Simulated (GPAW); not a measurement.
# Bands by layer and vacuum level of monolayer T-PbI2, part 2 of 2

Wanted: the bands by layer, the work function or ionisation potential, and valence spectra of monolayer T-PbI2. Spin–orbit coupling is left out of the bands unless a step names it.

GPAW 26.7.0; DFT, PBEsol, PAW datasets of GPAW, plane waves, scalar-relativistic.

So far, gap on the k-mesh (eV): step 2 (the crystal that the slab is cut from) 2.10.

### 4. Bands by layer

The main run: bands along the zone's path, the DOS and the planar potential.

run.py reads:

```python
import json
import numpy as np
from ase import Atoms
from ase.parallel import paropen
from gpaw import GPAW, PW, FermiDirac, Mixer, MixerDif, setup_paths

setup_paths.insert(0, '.')
atoms = Atoms(['I', 'Pb', 'I'],
              cell=[[4.555, 0.0, 0.0], [-2.2775, 3.944746, 0.0], [0.0, 0.0, 18.69781]],
              scaled_positions=[[0.333333, 0.666667, 0.598884], [0.0, 0.0, 0.5], [0.666667, 0.333333, 0.401116]],
              pbc=(True, True, True))
params = dict(mode=PW(420),
              xc='PBEsol',
              kpts={'size': (6, 6, 1), 'gamma': True},
              occupations=FermiDirac(0.02),
              nbands=-9,
              maxiter=200,
              txt='gs.txt',
              mixer=Mixer(0.05, 8, 80))
atoms.calc = calc = GPAW(**params)
atoms.get_potential_energy()
ef = calc.get_fermi_level()
nk, ns = len(calc.get_ibz_k_points()), calc.get_number_of_spins()
out = dict(free=atoms.get_potential_energy(force_consistent=True), ef=ef, nel=calc.get_number_of_electrons(), cell=atoms.cell[:], frac=atoms.get_scaled_positions(wrap=False),
           eig=[[calc.get_eigenvalues(k, s) for k in range(nk)] for s in range(ns)], forces=atoms.get_forces(apply_constraint=False))
out['v'] = calc.get_electrostatic_potential().mean(axis=(0, 1))
out['site_potential'] = calc.get_atomic_electrostatic_potentials()
dos = calc.dos(shift_fermi_level=False)
e = ef + np.arange(-30, 12, 0.05)
out['e'], out['dos'] = e - ef, dos.raw_dos(e, width=0.12)
kpts = [[0.333333, 0.333333, 0.0], [0.316667, 0.316667, 0.0], [0.3, 0.3, 0.0], [0.283333, 0.283333, 0.0], ..., [0.35, 0.3, 0.0]]  # list cut here
bands = calc.fixed_density(kpts=kpts, symmetry='off', txt='bands.txt', convergence={'bands': -2})
out['band_e'] = [[bands.get_eigenvalues(k, s) for k in range(len(kpts))] for s in range(ns)]
bands.write('bands.gpw', mode='all')
with paropen('out.json', 'w') as f:
    json.dump(out, f, default=lambda a: a.tolist())
```

Command:

```
> gpaw-setup -f PBEsol I > setup.log
> gpaw-setup -f PBEsol Pb > setup.log
> OMP_NUM_THREADS=1 mpirun -n 4 gpaw python run.py > run.log
```

Numbers of over 12 decimals in the logs are rounded to 6 here.

What it wrote:

```text
__  _  _
 | _ |_)|_||  |
 |__||  | ||/\| - 26.7.0

units:  Angstrom and eV
cores:  4
OpenMP: True

Versions:

Paths:

Git-hashes:

OMP_NUM_THREADS: 1

Environment variables:
  GPAW_CPUPY:          False
  GPAW_DEBUG:          False
  GPAW_MPI_BACKEND:    cgpaw
  GPAW_MPI_OPTIONS:    None
  GPAW_NO_C_EXTENSION: False
  GPAW_NO_GPU_MPI:     False
  GPAW_TRACE:          False
  GPAW_USE_GPUS:       False

Input parameters:
  mode=PW(ecut=420.0),
  kpts=MonkhorstPack(size=(6, 6, 1), gamma=True),
  maxiter=200,
  mixer=Pulay(name='pulay', nmaxold=8, beta=0.05, weight=80, sigma=0.015, g_ss=None),
  nbands=-9,
  occupations=Occupations(name='fermi-dirac', width=0.02, fixmagmom=False),
  xc=XC(name='PBEsol')

Diagonalizing LCAO Hamiltonian
Converting LCAO to pw mode

         I

       Pb

             I

Atoms  # Å, Bohr magnetons
|   | symbol |         x |        y |         z |    initial magnetic moments |
|---|--------|-----------|----------|-----------|-----------------------------|
| 0 |      I | -0.000002 | 2.629832 | 11.197819 | ( 0.0000,  0.0000,  0.0000) |
| 1 |     Pb |  0.000000 | 0.000000 |  9.348905 | ( 0.0000,  0.0000,  0.0000) |
| 2 |      I |  2.277502 | 1.314914 |  7.499991 | ( 0.0000,  0.0000,  0.0000) |

Unit cell  # Å
| periodic |         x |        y |         z |   lengths |     angles |
|----------|-----------|----------|-----------|-----------|------------|
|      yes |  4.555000 | 0.000000 |  0.000000 |  4.555000 |  90.000000 |
|      yes | -2.277500 | 3.944746 |  0.000000 |  4.555000 |  90.000000 |
|      yes |  0.000000 | 0.000000 | 18.697810 | 18.697810 | 119.999998 |

Number of symmetries: 2
Symmetry operations  # r_c * U_cc + t_c -> r_c
|   | kind |            matrix            |
|---|------|------------------------------|
| 0 |  E   |  1, 0, 0,  0, 1, 0,  0, 0, 1 |
| 1 |  i   | -1, 0, 0,  0,-1, 0,  0, 0,-1 |

BZ-sampling:
  Number of BZ points: 36
  Number of IBZ points: 20

  Monkhorst-Pack size: [6, 6, 1]
  Monkhorst-Pack shift: [0.083333, 0.083333, 0.0]

K-points  # in reciprocal-cell coordinates
|     |                                coordinates |     weight |
|-----|--------------------------------------------|------------|
|   0 | (  0.00000000,   0.00000000,   0.00000000) | 0.02777778 |
|   1 | (  0.00000000,   0.16666667,   0.00000000) | 0.05555556 |
|   2 | (  0.00000000,   0.33333333,   0.00000000) | 0.05555556 |
|   3 | (  0.00000000,   0.50000000,   0.00000000) | 0.02777778 |
|   4 | (  0.16666667,  -0.33333333,   0.00000000) | 0.05555556 |
|   5 | (  0.16666667,  -0.16666667,   0.00000000) | 0.05555556 |
|   6 | (  0.16666667,   0.00000000,   0.00000000) | 0.05555556 |
|   7 | (  0.16666667,   0.16666667,   0.00000000) | 0.05555556 |
|   8 | (  0.16666667,   0.33333333,   0.00000000) | 0.05555556 |
|   9 | (  0.16666667,   0.50000000,   0.00000000) | 0.05555556 |
| ... |                                            |            |
|  19 | (  0.50000000,   0.50000000,   0.00000000) | 0.02777778 |

Plane wave coefficients: 6621
Cutoff: 420.0 eV

Spin-components: 1 (collinear spins)
Bands:           23
Projectors:      16
Spin-degeneracy: 2
Datatype:        complex128

  Storage: CPU
  Wave functions: 48_730_560 bytes (12_182_640 per core)
  Projectors: 48_730_560 bytes (12_182_640 per core)

Parallelization:
  kpt:    4
  domain: 1
  band:   1

Density:
  Valence electrons: 28.0
  Components: 1
  Grid points: [24 24 90]
  Charge: 0.0  # |e|

Potential:
  Grid points: [24 24 90]

species:
  I:
    name:    Iodine
    Z:       53.0
    valence: 7
    core:    46
    charge:  0.0  # [|e|]
    compensation charges:
      type: gauss
      rc: 0.37  # [Å]
      lmax: 2
    cutoffs:
      filter: 2.06  # [Å]
      core: 2.90  # [Å]
    projectors
    | kind |    occ | energy [eV] | rcut [Å] |
    |------|--------|-------------|----------|
    |   5s |  2.000 |     -17.423 |    1.164 |
    |   5p |  5.000 |      -7.100 |    1.164 |
    |    s |        |       9.788 |    1.164 |
    |    p |        |      20.112 |    1.164 |
    |    d |        |       0.000 |    1.164 |

    Using partial waves for I as LCAO basis

  Pb:
    name:    Lead
    Z:       82.0
    valence: 14
    core:    68
    charge:  0.0  # [|e|]
    compensation charges:
      type: gauss
      rc: 0.38  # [Å]
      lmax: 2
    cutoffs:
      filter: 2.36  # [Å]
      core: 2.43  # [Å]
    projectors
    | kind |    occ | energy [eV] | rcut [Å] |
    |------|--------|-------------|----------|
    |   6s |  2.000 |     -12.024 |    1.259 |
    |   6p |  2.000 |      -3.525 |    1.275 |
    |   5d | 10.000 |     -21.194 |    1.217 |
    |    s |        |      15.187 |    1.259 |
    |    p |        |      23.686 |    1.275 |
    |    d |        |       6.017 |    1.217 |

    Using partial waves for Pb as LCAO basis

Reference energy: -954042.994827  # eV

eigensolver:
  PPCG
  Converge bands: occupied
  niter=2

density mixing:
  Pulay-Mixer
  Linear mixing parameters: 0.05
  Old densities: 8
  Fourier metric: weight=80, sigma=0.015

occupation numbers:
  Fermi-Dirac:
    width: 0.0200  # eV

poisson solver:
  ecut: 3360.0  # eV

xc functional:
  name: PBEsol with 2 nearest neighbor stencil

Initialization done in: 2.882 s

convergence criteria:
- Maximum [total energy] change in last 3 cyles: 0.0005 eV / valence electron
- Maximum integral of absolute [dens]ity change: 0.0001 electrons / valence electron
- Maximum integral of absolute [eigenst]ate change: 4e-08 eV^2 / valence electron
maximum number of iterations: 200

SCF iterations
|iter     |     time |      energy | eigst |  dens |
|---------|----------|-------------|-------|-------|
|iter:   1|       0s |   -9.591025 | -0.28 |       |
|iter:   2|       1s |   -9.553338 | -2.21 | -1.40 |
|iter:   3|       3s |   -9.442405 | -2.27 | -1.45 |
|iter:   4|       4s |   -9.438840 | -2.95 | -1.68 |
|iter:   5|       5s |   -9.433788c| -3.70 | -1.78 |
|iter:   6|       7s |   -9.438733c| -3.83 | -2.14 |
|iter:   7|       8s |   -9.433707c| -3.63 | -2.26 |
|iter:   8|      10s |   -9.433872c| -5.19 | -3.02 |
|iter:   9|      11s |   -9.433648c| -5.65 | -2.89 |
|iter:  10|      13s |   -9.433647c| -6.69 | -3.62 |
|iter:  11|      14s |   -9.433640c| -6.07 | -3.64 |
|iter:  12|      16s |   -9.433640c| -7.64c| -4.13c|

Converged in 12 steps
SCF loop duration: 17.122 s (1.427 s/step)
Energy contributions relative to reference atoms: (reference = -954042.994827)

Energy contributions:
  Kinetic:          19.921728
  Coulomb:         -20.878805
  Zero:             -0.024479
  External:          0.000000
  Xc:               -8.452083
  Entropy:           0.000000
  Spinorbit:         0.000000
  ----------------------------
  Free energy:      -9.433640
  Extrapolated:     -9.433640

dipole moment: (-9.650759, -16.715606, 0.000178)  # |e|*Ang

Fermi level: -1.502
Eigenvalues  # (at kpt = [0.000, 0.000, 0.000])
| band index |      eig [eV] | occ [0-2] |
|------------|---------------|-----------|
|          0 |       -18.918 |     2.000 |
|        ... |               |           |
|          6 |       -14.451 |     2.000 |
|          7 |        -9.633 |     2.000 |
|          8 |        -4.194 |     2.000 |
|          9 |        -3.949 |     2.000 |
|         10 |        -3.949 |     2.000 |
|         11 |        -3.692 |     2.000 |
|         12 |        -3.692 |     2.000 |
|         13 |        -3.475 |     2.000 |
|         14 |        -0.667 |     0.000 |
|         15 |         0.349 |     0.000 |
|         16 |         0.349 |     0.000 |
|         17 |         2.625 |     0.000 |
|         18 |         2.961 |     0.000 |
|         19 |         3.560 |     0.000 |
|         20 |         4.110 |     0.000 |
|         21 |         4.747 |     0.000 |
|         22 |         4.747 |     0.000 |

Gap: 2.437 eV
Transition (v -> c):
  (s=0, k=5, n=13, [0.17, -0.17, 0.00]) -> (s=0, k=0, n=14, [0.00, 0.00, 0.00])
Direct/indirect transitions are different
Direct gap: 2.807 eV
Transition at: (s=0, k=0, n=13, [0.00, 0.00, 0.00])

Forces  # eV/Ang
|        x |        y |        z |
|----------|----------|----------|
|  0.00001 | -0.00001 |  0.00709 |  # I    0
|  0.00000 |  0.00000 |  0.00000 |  # Pb   1
| -0.00001 |  0.00001 | -0.00709 |  # I    2

Force computation time: 0.135  # s
```

Run time: 63 s. Hardware: 4 MPI ranks of Intel Xeon Platinum 8259CL at 2.50GHz (Skylake/Cascade Lake), shared host.

Numbers from this step:

- ionisation potential, upper face: 6.326 eV
- ionisation potential, lower face: 6.326 eV
- gap on the path: 2.411 eV

A(k,E), total over k along the path and E. Zero: valence-band maximum.

Values in eV⁻¹, 12 rows by 16 columns, each cell a mean:
```
0.1 0.1 0.1 0.1 0.1 0.2 0.6 0.3 0.1 0.1 0.2 0.8 0.8 0.5 0.1 0.1
2.8 2.4 2.0 1.2 0.8 0.2 0.1 0.1 0.3 1.6 1.9 1.9 1.9 2.0 2.5 2.9
0.2 0.4 1.0 1.7 2.2 2.4 1.8 1.9 2.5 1.3 1.0 1.1 1.1 1.1 0.5 0.2
0.0 0.0 0.0 0.0 0.1 0.5 0.9 0.8 0.2 0.1 0.1 0.0 0.0 0.0 0.0 0.0
0.0 0.0 0.0 0.0 0.0 0.0 0.1 0.0 0.0 0.0 0.0 0.0 0.0 0.0 0.0 0.0
0.8 0.9 1.0 0.8 1.0 0.8 0.3 0.6 0.9 0.8 0.3 0.1 0.1 0.1 0.5 0.7
2.0 2.0 1.7 2.0 2.7 3.8 5.4 4.9 3.2 2.3 2.5 2.8 3.0 2.6 2.2 2.1
0.6 1.1 1.4 2.3 2.1 1.2 0.3 0.6 1.7 2.5 2.0 2.0 1.9 1.7 1.2 0.5
2.8 1.8 1.7 0.6 0.1 0.0 0.0 0.0 0.1 0.4 0.9 1.0 0.9 1.1 1.8 2.6
0.0 0.0 0.0 0.0 0.0 0.0 0.0 0.0 0.0 0.0 0.0 0.1 0.1 0.1 0.1 0.0
0.0 0.0 0.0 0.0 0.0 0.0 0.0 0.0 0.0 0.0 0.0 0.0 0.0 0.0 0.0 0.0
0.0 0.0 0.0 0.0 0.0 0.0 0.0 0.0 0.0 0.0 0.0 0.0 0.0 0.0 0.0 0.0
```
Columns: k along the path (Å⁻¹) from 0 to 2.18; rows upwards: E (eV) from -6.10 to 5.71.

A(k,E), top over k along the path and E. Zero: valence-band maximum.

Values in eV⁻¹, 12 rows by 16 columns, each cell a mean:
```
0.02 0.02 0.02 0.02 0.02 0.05 0.20 0.09 0.03 0.02 0.04 0.20 0.22 0.13 0.02 0.02
0.55 0.49 0.40 0.24 0.13 0.02 0.02 0.02 0.05 0.28 0.35 0.37 0.37 0.40 0.51 0.57
0.03 0.08 0.17 0.29 0.36 0.34 0.22 0.25 0.40 0.22 0.17 0.21 0.21 0.21 0.09 0.03
0.01 0.01 0.01 0.01 0.01 0.09 0.16 0.15 0.04 0.01 0.01 0.01 0.01 0.01 0.01 0.01
0.01 0.01 0.01 0.01 0.01 0.01 0.01 0.01 0.01 0.01 0.01 0.01 0.01 0.01 0.01 0.01
0.25 0.30 0.31 0.25 0.27 0.21 0.07 0.15 0.24 0.24 0.08 0.03 0.02 0.04 0.17 0.24
0.66 0.64 0.56 0.66 0.87 1.21 1.65 1.52 1.04 0.75 0.80 0.92 0.97 0.86 0.72 0.68
0.17 0.33 0.41 0.65 0.60 0.34 0.09 0.17 0.50 0.73 0.56 0.57 0.53 0.47 0.34 0.16
0.73 0.46 0.45 0.17 0.02 0.01 0.01 0.01 0.01 0.10 0.23 0.27 0.23 0.28 0.47 0.70
0.01 0.01 0.01 0.01 0.01 0.00 0.00 0.00 0.00 0.01 0.01 0.01 0.02 0.02 0.01 0.01
0.00 0.00 0.00 0.00 0.00 0.00 0.00 0.00 0.00 0.00 0.00 0.00 0.00 0.00 0.00 0.00
0.00 0.00 0.00 0.00 0.00 0.00 0.00 0.00 0.00 0.00 0.00 0.00 0.00 0.00 0.00 0.00
```
Columns: k along the path (Å⁻¹) from 0 to 2.18; rows upwards: E (eV) from -6.10 to 5.71.

A(k,E), middle over k along the path and E. Zero: valence-band maximum.

Values in eV⁻¹, 12 rows by 16 columns, each cell a mean:
```
0.02 0.02 0.02 0.01 0.01 0.01 0.05 0.02 0.01 0.02 0.04 0.17 0.19 0.12 0.02 0.02
0.91 0.74 0.59 0.37 0.29 0.06 0.04 0.04 0.13 0.61 0.69 0.75 0.72 0.71 0.82 0.96
0.06 0.18 0.39 0.61 0.72 0.99 0.90 0.90 0.90 0.40 0.26 0.27 0.26 0.27 0.15 0.06
0.01 0.01 0.01 0.01 0.02 0.08 0.14 0.13 0.04 0.02 0.01 0.01 0.01 0.01 0.01 0.01
0.01 0.01 0.01 0.01 0.01 0.01 0.01 0.01 0.01 0.01 0.01 0.01 0.00 0.01 0.01 0.01
0.11 0.14 0.16 0.15 0.17 0.14 0.04 0.10 0.15 0.15 0.05 0.01 0.01 0.02 0.08 0.11
0.19 0.17 0.12 0.14 0.19 0.34 0.54 0.46 0.26 0.20 0.27 0.29 0.31 0.27 0.20 0.20
0.06 0.12 0.18 0.36 0.31 0.16 0.03 0.07 0.24 0.33 0.27 0.32 0.33 0.30 0.17 0.06
0.51 0.37 0.32 0.09 0.01 0.00 0.00 0.00 0.01 0.07 0.16 0.19 0.16 0.20 0.35 0.48
0.01 0.01 0.01 0.00 0.00 0.00 0.00 0.00 0.00 0.00 0.01 0.01 0.01 0.01 0.01 0.01
0.00 0.00 0.00 0.00 0.00 0.00 0.00 0.00 0.00 0.00 0.00 0.00 0.00 0.00 0.00 0.00
0.00 0.00 0.00 0.00 0.00 0.00 0.00 0.00 0.00 0.00 0.00 0.00 0.00 0.00 0.00 0.00
```
Columns: k along the path (Å⁻¹) from 0 to 2.18; rows upwards: E (eV) from -6.10 to 5.71.

Peaks of A(k,E) at the labelled points: for each region the eleven nearest the zero at most, each over 6 % of that point's highest, and the highest may be left out; weight and spread sum the levels within three half widths or 0.3 eV, so near peaks share levels. Peaks of the spectral function, the first 40 of 67 rows:

| point | weight on | E (eV) | A (1/eV) | weight near the peak | rms spread of levels (eV) |
| --- | --- | --- | --- | --- | --- |
| K | total | -2.54 | 12.94 | 3 | 0.123 |
| K | total | -2.28 | 6.822 | 3 | 0.123 |
| K | total | -0.94 | 12.73 | 2 | 0 |
| K | total | -0.12 | 6.376 | 1 | 0 |
| K | total | 3.98 | 12.63 | 2 | 0 |
| K | total | 4.58 | 6.446 | 1 | 0 |
| K | top | -2.54 | 3.205 | 0.804 | 0.127 |
| K | top | -2.28 | 2.094 | 0.804 | 0.127 |
| K | top | -0.94 | 4.086 | 0.642 | 0 |
| K | top | -0.12 | 2.179 | 0.342 | 0 |
| K | top | 3.98 | 2.339 | 0.37 | 0 |
| K | top | 4.58 | 1.425 | 0.221 | 0 |
| K | middle | -2.54 | 2.93 | 0.512 | 0.079 |
| K | middle | -2.28 | 0.444 | 0.512 | 0.079 |
| K | middle | -0.94 | 1.114 | 0.175 | 0 |
| K | middle | -0.12 | 0.975 | 0.153 | 0 |
| K | middle | 3.98 | 5.329 | 0.846 | 0 |
| K | middle | 4.58 | 0.873 | 0.131 | 0 |
| Γ | total | -1.1 | 6.848 | 3 | 0.116 |
| Γ | total | -0.84 | 13.29 | 5 | 0.189 |
| Γ | total | -0.58 | 13.1 | 5 | 0.18 |
| Γ | total | -0.38 | 7.103 | 3 | 0.102 |
| Γ | total | 2.44 | 6.338 | 1 | 0 |
| Γ | total | 3.46 | 12.37 | 2 | 0 |
| Γ | total | 5.72 | 6.394 | 1 | 0 |
| Γ | top | -1.1 | 1.967 | 0.917 | 0.113 |
| Γ | top | -0.84 | 4.208 | 1.621 | 0.186 |
| Γ | top | -0.6 | 4.545 | 1.551 | 0.167 |
| Γ | top | -0.38 | 1.634 | 0.918 | 0.092 |
| Γ | top | 2.44 | 1.19 | 0.188 | 0 |
| Γ | top | 3.46 | 1.398 | 0.225 | 0 |
| Γ | top | 5.72 | 2.084 | 0.326 | 0 |
| Γ | middle | -1.1 | 0.729 | 0.295 | 0.118 |
| Γ | middle | -0.84 | 1.236 | 0.385 | 0.179 |
| Γ | middle | -0.58 | 0.676 | 0.507 | 0.214 |
| Γ | middle | -0.38 | 1.486 | 0.32 | 0.097 |
| Γ | middle | 2.44 | 0.972 | 0.152 | 0 |
| Γ | middle | 3.46 | 6.218 | 1.007 | 0 |
| Γ | middle | 5.72 | 0.448 | 0.07 | 0 |
| M | total | -2.96 | 6.4 | 1 | 0 |

From the valence-band maximum. The planar mean, electrostatic potential by z:

z (Å), planar mean, electrostatic potential (eV) and a bar from the least value:
```
      0.0        6.3 ##############################
      0.5        6.3 ##############################
      1.0        6.3 ##############################
      1.5        6.3 ##############################
      2.0        6.3 ##############################
      2.5        6.3 ##############################
      3.0        6.3 ##############################
      3.5        6.3 ##############################
      4.0        6.3 ##############################
      4.5        6.3 ##############################
      5.0        6.3 ##############################
      5.5        6.2 ##############################
      6.0        5.8 #############################
      6.5        4.0 ##########################
      7.0       -2.3 ##############
      7.5      -10.0 
      8.0       -3.6 ############
      8.5       -0.3 ##################
      9.0       -6.5 #######
      9.5       -9.4 #
     10.0       -1.8 ###############
     10.5       -1.1 ################
     11.0       -8.7 ##
     11.5       -6.3 #######
     12.0        2.3 #######################
     12.5        5.4 ############################
     13.0        6.1 ##############################
     13.5        6.3 ##############################
     14.0        6.3 ##############################
     14.5        6.3 ##############################
     15.0        6.3 ##############################
     15.5        6.3 ##############################
     16.0        6.3 ##############################
     16.5        6.3 ##############################
     17.0        6.3 ##############################
     17.5        6.3 ##############################
     18.0        6.3 ##############################
     18.5        6.3 ##############################
```

The DOS has structure finer than the step of the table below, so its rows give means over 1 eV, whole bins alone (the curve runs from -17.2 to 7.2 eV). Peaks (eV: height): -15.8: 45.1, -11.2: 9.40, -0.9: 9.02, 3.7: 6.96, 6.2: 5.99.

DOS against E, zero at the valence-band maximum; means over each step:

| E (eV) | DOS (states/eV/cell) |
| --- | --- |
| -16 | 9.99 |
| -15 | 0.00585 |
| -14 | 0 |
| -13 | 0 |
| -12 | 0.830 |
| -11 | 3.17 |
| -10 | 0 |
| -9 | 0 |
| -8 | 2.0e-4 |
| -7 | 1.96 |
| -6 | 0.0389 |
| -5 | 0 |
| -4 | 0 |
| -3 | 1.27 |
| -2 | 3.51 |
| -1 | 5.24 |
| 0 | 1.97 |
| 1 | 0 |
| 2 | 0.0417 |
| 3 | 1.17 |
| 4 | 4.66 |
| 5 | 0.153 |
| 6 | 2.28 |

Electrostatic potential energy averaged over the atom's compensation charge by atom:

| atom | electrostatic potential energy averaged over the atom's compensation charge (eV) |
| --- | --- |
| I1 | -142 |
| Pb2 | -125 |
| I3 | -142 |

States with weight above 0.08 nearest the zero at K of the zone, within the window kept, -3.0 to 5.8 eV (levels that the program groups as degenerate share a row):

| E (eV) | weight, total | weight, top | weight, middle |
| --- | --- | --- | --- |
| -2.54 | 2.00 | 0.49 | 0.46 |
| -2.27 | 1.00 | 0.31 | 0.05 |
| -0.94 | 2.00 | 0.64 | 0.17 |
| -0.11 | 1.00 | 0.34 | 0.15 |
| 3.98 | 2.00 | 0.37 | 0.85 |
| 4.58 | 1.00 | 0.22 | 0.13 |

States with weight above 0.08 nearest the zero at Γ of the zone, within the window kept, -3.0 to 5.8 eV (levels that the program groups as degenerate share a row):

| E (eV) | weight, total | weight, top | weight, middle |
| --- | --- | --- | --- |
| -1.09 | 1.00 | 0.28 | 0.11 |
| -0.84 | 2.00 | 0.63 | 0.19 |
| -0.59 | 2.00 | 0.70 | 0.09 |
| -0.37 | 1.00 | 0.21 | 0.23 |
| 2.44 | 1.00 | 0.19 | 0.15 |
| 3.45 | 2.00 | 0.23 | 1.01 |
| 5.73 | 1.00 | 0.33 | 0.07 |

States with weight above 0.08 nearest the zero at M of the zone, within the window kept, -3.0 to 5.8 eV (levels that the program groups as degenerate share a row):

| E (eV) | weight, total | weight, top | weight, middle |
| --- | --- | --- | --- |
| -2.96 | 1.00 | 0.26 | 0.18 |
| -1.83 | 1.00 | 0.28 | 0.18 |
| -1.76 | 1.00 | 0.27 | 0.17 |
| -0.89 | 1.00 | 0.32 | 0.09 |
| -0.70 | 1.00 | 0.37 | 0.02 |
| -0.58 | 1.00 | 0.28 | 0.19 |
| 3.25 | 1.00 | 0.19 | 0.22 |
| 4.13 | 1.00 | 0.17 | 0.50 |
| 4.31 | 1.00 | 0.23 | 0.27 |
| 5.62 | 1.00 | 0.26 | 0.22 |

The largest force component on a free atom is 0.007 eV/Å, so the atoms are at rest for these settings too.

### 5. Outcome

```json
{"ionisation potential": "6.33 eV", "electron affinity (Kohn–Sham)": "3.92 eV"}
```

The valence top of monolayer T-PbI2 lies 6.33 eV below the vacuum and the lowest empty level 3.92 eV. The gap on the path is indirect, from a point between K and Γ to Γ. The scalar-relativistic gap is 0.31 eV wider than in the crystal as given, the usual direction, since the bands that disperse along the stacking narrow in few sheets; relaxation of the sheet may add to it. The in-plane lattice is the parent's, not this functional's own, and band edges are sensitive to such strain. Where the k-mesh misses a band edge that the path finds, ionisation potential and affinity are moved to the path's edges (step: bands). Spin–orbit coupling is left out, which matters for the heavy atoms here. The affinity uses the Kohn–Sham gap, which is too small, so the true affinity is lower and the true ionisation potential usually higher.

[Logs are printed without paths, hosts, clocks, repeated set-up lines and the standing remarks that a program may print on its own settings, such as how far it seeks lower states.]

[Hosts, paths, dates, database ids (printed as entryN), source tags and the programs' standing remarks are cut or masked in the printed files.]

[Maps of the electrostatic potential energy from the unnamed code leave out the sawtooth potential of an applied field or a dipole correction, so their vacuum need not be flat; work functions include it.]
